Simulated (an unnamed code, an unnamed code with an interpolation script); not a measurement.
Rows from a G0W0 calculation on Ge3N4 (Fd-3m) (unnamed code; G0W0 on LDA, plane waves, PAW; PAW set soft_1; 4×4×4 mesh, 598 empty bands, screening to 150 eV, PAW set soft_1 files), in eV. Spin-orbit coupling is left out.

```csv
row,k,band,start,Σx,Σc at the solution,Vxc
A,Γ,v1,11.195,-22.192,3.005,-18.873
B,Γ,c2,13.171,-11.002,-3.927,-15.631
C,"(0.000, 0.250, -0.250)",v1,11.199,-22.233,2.874,-19.073
D,"(0.000, 0.250, -0.250)",c1,14.772,-11.539,-4.438,-16.834
E,Γ,c1,13.095,-14.490,-3.978,-19.288
F,"(0.000, 0.250, -0.250)",c2,15.260,-11.411,-4.571,-16.873
```

Give the quasiparticle energies and the shift of each level.

The quasiparticle equation reads E = start + Σx + Σc(E) − Vxc.

```csv
row,E (eV),shift (eV)
A,10.882,−0.313
B,13.874,+0.703
C,10.914,−0.285
D,15.629,+0.857
E,13.915,+0.820
F,16.151,+0.891
```

The gap over the computed points goes from 1.90 eV to 2.96 eV.

Limits: not at the basis limit; no spin-orbit coupling.

Run time: 86 s on 1 × NVIDIA H100 80GB HBM3 (shared by up to 6 runs) with 3 threads of AMD EPYC 7R13 (Zen 3), shared host (unnamed code, G0W0, LDA, Ge3N4, 14 atoms, k-mesh 4×4×4, cutoff 420 eV, 598 empty bands, screening cutoff 150 eV, contour deformation).

[Paths, hosts, dates, memory and timing lines, banners, echoed tables and standing remarks are left out of the program output.]

[Logs are printed without paths, hosts, clocks, repeated set-up lines and the standing remarks that a program may print on its own settings, such as how far it seeks lower states.]

[Runs of the session that timed out or met a known fault of the program may be left out.]

[Hosts, paths, dates, database ids (printed as entryN), source tags and the programs' standing remarks are cut or masked in the printed files.]
